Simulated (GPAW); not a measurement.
**SrCl2: convergence and level of theory in optics**

How far do the settings move the optical read-outs of SrCl2?

Program: GPAW 26.7.0. Level of theory: DFT, PBE, plane-wave PAW (GPAW data sets), scalar-relativistic, RPA, optical limit. Results are calculated unless marked as measured.

Report form: the programs' logs are mostly left out.

**1. Starting point**

The structure is cubic, space group Fm-3m (No. 225). Conventional cell: a = 6.977 Å, b = 6.977 Å, c = 6.977 Å, α = 90.00°, β = 90.00°, γ = 90.00°. Sr has 8 Cl at 3.02 Å nearest. Nearest to Cl lie 4 Sr at 3.02 Å. Farther neighbours and most contacts between anions are not listed.

**2. Ground state**

The self-consistent density comes first; it also tells whether there is a gap, which decides the occupations and the need for a Drude term.

This step: DFT, PBE, plane-wave PAW (GPAW data sets), scalar-relativistic, ground state (GPAW 26.7.0).

Input file gs.py:

```python
from ase import Atoms
from ase.dft.bandgap import bandgap
from gpaw import GPAW, PW, FermiDirac

atoms = Atoms(['Sr', 'Cl', 'Cl'],
              cell=[[0.000000000000, 3.488350000000, 3.488350000000],
                    [3.488350000000, 0.000000000000, 3.488350000000],
                    [3.488350000000, 3.488350000000, 0.000000000000]],
              scaled_positions=[[0.000000000000, 0.000000000000, 0.000000000000],
                                [0.750000000000, 0.750000000000, 0.750000000000],
                                [0.250000000000, 0.250000000000, 0.250000000000]],
              pbc=[True, True, True])
atoms.calc = GPAW(mode=PW(500), xc='PBE', kpts={'size': (6, 6, 6), 'gamma': True},
                  occupations=FermiDirac(0.05), maxiter=150, txt='gs.txt')
print('energy (eV)', atoms.get_potential_energy())
print('Fermi level (eV)', atoms.calc.get_fermi_level())
print('valence electrons', atoms.calc.get_number_of_electrons())
print('gap (eV)', bandgap(atoms.calc, output=None)[0])
print('direct gap (eV)', bandgap(atoms.calc, direct=True, output=None)[0])
atoms.calc.write('gs.gpw')
```

On the command line:

```sh
$ OMP_NUM_THREADS=1 python gs.py
```

Elapsed: 9.8 s, on 1 thread of Arm Neoverse V1, shared host; peak memory 0.16 GiB.

Numbers from this step:

```
energy                 : -12.77 eV
Fermi energy           : 3.851 eV
gap on the k-mesh      : 5.346 eV
direct gap on the mesh : 5.521 eV
electrons              : 24
```

There is a gap, 5.35 eV on this mesh (points off the mesh can give less), so no carriers' term is needed.

**3. Bands for the response**

The response needs many more empty bands than the density does.

This step: DFT, PBE, plane-wave PAW (GPAW data sets), scalar-relativistic, bands at fixed density (GPAW 26.7.0).

Input file nscf.py:

```python
from ase.dft.bandgap import bandgap
from gpaw import GPAW, FermiDirac

calc = GPAW('gs.gpw').fixed_density(kpts={'size': (8, 8, 8), 'gamma': True}, nbands=59, convergence={'bands': 53},
                                    occupations=FermiDirac(0.001), txt='nscf.txt')
print('gap (eV)', bandgap(calc, output=None)[0])
print('direct gap (eV)', bandgap(calc, direct=True, output=None)[0])
print('top band over the Fermi level (eV)', min(calc.get_eigenvalues(kpt=k)[52] for k in range(len(calc.get_ibz_k_points()))) - calc.get_fermi_level())
calc.write('full.gpw', mode='all')
```

On the command line:

```sh
$ OMP_NUM_THREADS=1 python nscf.py
```

Elapsed: 98 s, on 1 thread; peak memory 0.23 GiB.

**4. Dielectric function, RPA**

Local fields let the induced charge screen the field inside the cell, which as a rule lowers ε, most along directions where the density is uneven.

This step: DFT, PBE, plane-wave PAW (GPAW data sets), scalar-relativistic, RPA, optical limit (GPAW 26.7.0).

Input file df.py:

```python
from gpaw.response.df import DielectricFunction

df = DielectricFunction('full.gpw', frequencies={'type': 'nonlinear', 'domega0': 0.03, 'omega2': 8},
                        ecut=60,
                        eta=0.15,
                        nbands=53,
                        txt='df.txt')
for direction in ['x']:
    df.get_dielectric_function(xc='RPA', direction=direction, filename=f'df_{direction}.csv')
```

On the command line:

```sh
$ OMP_NUM_THREADS=1 python df.py
```

Elapsed: 18 s, on 1 thread; peak memory 0.4 GiB.

This step gave:

```
electronic dielectric constant ε∞, mean over x, y and z (by symmetry where fewer were run) : 2.716
main peak of Im epsilon, first axis                                                        : 7.663 eV
```

Values under the direct gap are tails of Lorentzian lines. Im ε, E ∥ x against photon energy; read off at these points:

photon energy (eV), Im ε, E ∥ x and a bar:
```
     0.00       0.00 
     0.50       0.00 
     1.00       0.01 
     1.50       0.01 
     2.00       0.01 
     2.50       0.02 
     3.00       0.02 
     3.50       0.03 
     4.00       0.04 
     4.50       0.06 
     5.00       0.09 #
     5.50       0.18 #
     6.00       0.64 ####
     6.50       1.27 ########
     7.00       2.10 #############
     7.50       4.30 ##########################
     7.67       4.93 ##############################
     8.00       4.52 ############################
     8.50       3.74 #######################
     9.00       2.44 ###############
     9.50       2.85 #################
     9.75       2.97 ##################
    10.00       2.63 ################
    10.50       1.68 ##########
    11.00       1.42 #########
    11.50       1.48 #########
    12.00       1.42 #########
    12.50       1.39 ########
    13.00       1.51 #########
    13.50       1.22 #######
    14.00       1.13 #######
    14.50       1.03 ######
    15.00       1.09 #######
    15.50       0.99 ######
    16.00       1.24 ########
    16.50       1.21 #######
    17.00       0.92 ######
    17.50       0.80 #####
    18.00       1.00 ######
    18.50       0.93 ######
    19.00       0.82 #####
    19.50       0.64 ####
    20.00       0.70 ####
    20.50       0.61 ####
    21.00       0.63 ####
    21.50       0.65 ####
```

The Im ε, E ∥ x has its highest peak at 7.67 eV. 

**5. ALDA kernel**

ALDA on top of RPA lets exchange and correlation respond too.

This step: DFT, PBE, plane-wave PAW (GPAW data sets), scalar-relativistic, linear-response TDDFT with the ALDA kernel, optical limit (GPAW 26.7.0).

df.py: that of step 4 with these lines changed.

```diff
@@ -8,2 +8,2 @@
 for direction in ['x']:
-    df.get_dielectric_function(xc='RPA', direction=direction, filename=f'df_{direction}.csv')
+    df.get_dielectric_function(xc='ALDA', direction=direction, filename=f'df_{direction}.csv')
```

On the command line:

```sh
$ OMP_NUM_THREADS=1 python df.py
```

Run time: 21 s. Hardware: 1 thread; peak memory 1 GiB.

Numbers from this step:

- electronic dielectric constant ε∞, mean over x, y and z (by symmetry where fewer were run): 2.858
- main peak of Im epsilon, first axis: 7.607 eV

The runs together. Table of Im ε by photon energy; read off at these points:

| photon energy (eV) | base run | ALDA kernel |
| --- | --- | --- |
| 0.0 | 0 | 0 |
| 1.0 | 0.00588 | 0.00664 |
| 2.0 | 0.0129 | 0.0146 |
| 3.0 | 0.0231 | 0.0263 |
| 4.0 | 0.0413 | 0.0476 |
| 5.0 | 0.0883 | 0.104 |
| 6.0 | 0.640 | 0.815 |
| 7.0 | 2.10 | 2.78 |
| 7.6 | 4.81 | 5.73 |
| 7.7 | 4.88 | 5.47 |
| 8.0 | 4.52 | 4.77 |
| 9.0 | 2.44 | 2.58 |
| 9.8 | 2.94 | 2.92 |
| 10.0 | 2.63 | 2.43 |
| 11.0 | 1.42 | 1.46 |
| 12.0 | 1.42 | 1.51 |
| 13.0 | 1.51 | 1.63 |
| 14.0 | 1.13 | 1.20 |
| 15.0 | 1.09 | 1.25 |
| 16.0 | 1.24 | 1.49 |
| 17.0 | 0.919 | 0.950 |
| 18.0 | 1.00 | 1.02 |
| 19.0 | 0.825 | 0.811 |
| 20.0 | 0.698 | 0.728 |
| 21.0 | 0.628 | 0.681 |

ε∞ goes from 2.72 to 2.86 and the main peak goes from 7.66 to 7.61 eV, at about the same cost with the bands' step included (this step alone took 21 s, against 18 s).

The Im ε (base run) has its highest peak at 7.67 eV. 

**6. Outcome**

- electronic dielectric constant ε∞, mean over x, y and z (by symmetry where fewer were run) (RPA): 2.72
- main peak of Im epsilon, first axis: 7.66 eV

In words: ε∞ moves in “ALDA kernel” (+5 %). On the mesh the gap is 5.35 eV and the least direct gap 5.52 eV, so on this mesh the band edges lie at different points. In the base spectrum excitons and phonon-assisted transitions are missing; PBE gaps are as a rule too small, which pulls the onset down and ε∞ up. The sum runs over mesh points, so small or evenly spaced maxima can still be ripples of the mesh.

[Machine, clock and banner lines and Python warnings are left out of the logs.]

[Logs are printed without paths, hosts, clocks, repeated set-up lines and the standing remarks that a program may print on its own settings, such as how far it seeks lower states.]

[Hosts, paths, dates, database ids (printed as entryN), source tags and the programs' standing remarks are cut or masked in the printed files.]
